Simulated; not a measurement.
## AlNi (Pm-3m): pressure against volume, fitted and tested on a withheld row

The database entry behind the starting cell differs from later determinations by our own check (about 0.2 % short), so it need not match the best structure at ambient conditions.

System: AlNi (Pm-3m), 1 Al and 1 Ni in the cell. From the study “AlNi (Pm-3m): zone-centre modes under pressure”.

Method: DFT PBEsol, scalar-relativistic, plane waves, PAW; PAW set soft_1. Settings shared by all rows: cutoff 420 eV. The runs are without spin polarisation, although the cell has an odd electron count. The PAW files were made for PBE; the program adapts parts of them to the functional of the run, but their partial waves stay those of PBE, an approximation that was not tested in this session. Only the zone centre was solved, so an instability at another wavevector cannot show here.

Each row is one cell with its response, relaxed at fixed volume as far as symmetry leaves anything free; energies are extrapolated to zero smearing, and E0 is that at rest; shape and atoms are relaxed in each cell where symmetry leaves them free; all runs use 16×16×16 k points and Methfessel-Paxton smearing of 0.2 eV.

Computed values, one withheld:

```csv
volume (Å³/atom),pressure (GPa)
10.546,?
10.781,17.28
11.015,12.24
11.249,7.71
11.484,3.65
11.601,1.77
11.718,-0.01
11.953,-3.29
12.187,-6.24
12.421,-8.89
```

Fit the rows given and predict the pressure at volume = 10.546 Å³/atom.

**Law.** The bulk modulus is B = −dP/d ln V, and it changes with volume, so the pressure is fitted as a parabola in u = ln(V/11.601). In symbols, P = c0 + c1 u + c2 u², with pressure in GPa.

**Fit.** Least squares on 9 rows gives c0 = 1.7666, c1 = -182.292 and c2 = 392.761.

```csv
volume (Å³/atom),u,computed,fit,computed − fit
10.781,-0.073306,17.28,17.240,0.040
11.015,-0.051833,12.24,12.271,-0.031
11.249,-0.030812,7.71,7.756,-0.046
11.484,-0.010137,3.65,3.655,-0.005
11.601,0,1.77,1.767,0.003
11.718,0.010035,-0.01,-0.023,0.013
11.953,0.029891,-3.29,-3.331,0.041
12.187,0.049279,-6.24,-6.263,0.023
12.421,0.068297,-8.89,-8.851,-0.039
```

At V = 11.601, where u = 0, the slope gives B = −dP/d ln V = 182 GPa. The fit crosses zero pressure at u = 0.0099, V = 11.72 Å³/atom.

**Prediction.** At volume = 10.546 Å³/atom, u = -0.095345, so the law predicts 22.718 GPa. The computed value is 22.90 GPa, 0.182 above the prediction (0.8 % of it). The row lies beyond the fitted rows, so this is an extrapolation. The miss is 5.9 times the rms residual of the fit, 0.031.

Wall times in the study that this comes from, which may hold more runs than are used here (PBEsol, AlNi, 2 atoms, cutoff 420 eV), all on 4 threads of Arm Neoverse N1, shared host:

| run | k-mesh | runs | wall time |
| --- | --- | --- | --- |
| cell relaxation | 14×14×14 | 1 | 5 s |
| cell relaxation | 16×16×16 | 1 | 4.3 s |
| DFPT phonons | 16×16×16 | 10 | 15 to 17 s each |
| SCF | 16×16×16 | 9 | 1.6 to 2.2 s each |

[Logs are printed without paths, hosts, clocks, repeated set-up lines and the standing remarks that a program may print on its own settings, such as how far it seeks lower states.]

[Hosts, paths, dates, database ids (printed as entryN), source tags and the programs' standing remarks are cut or masked in the printed files.]
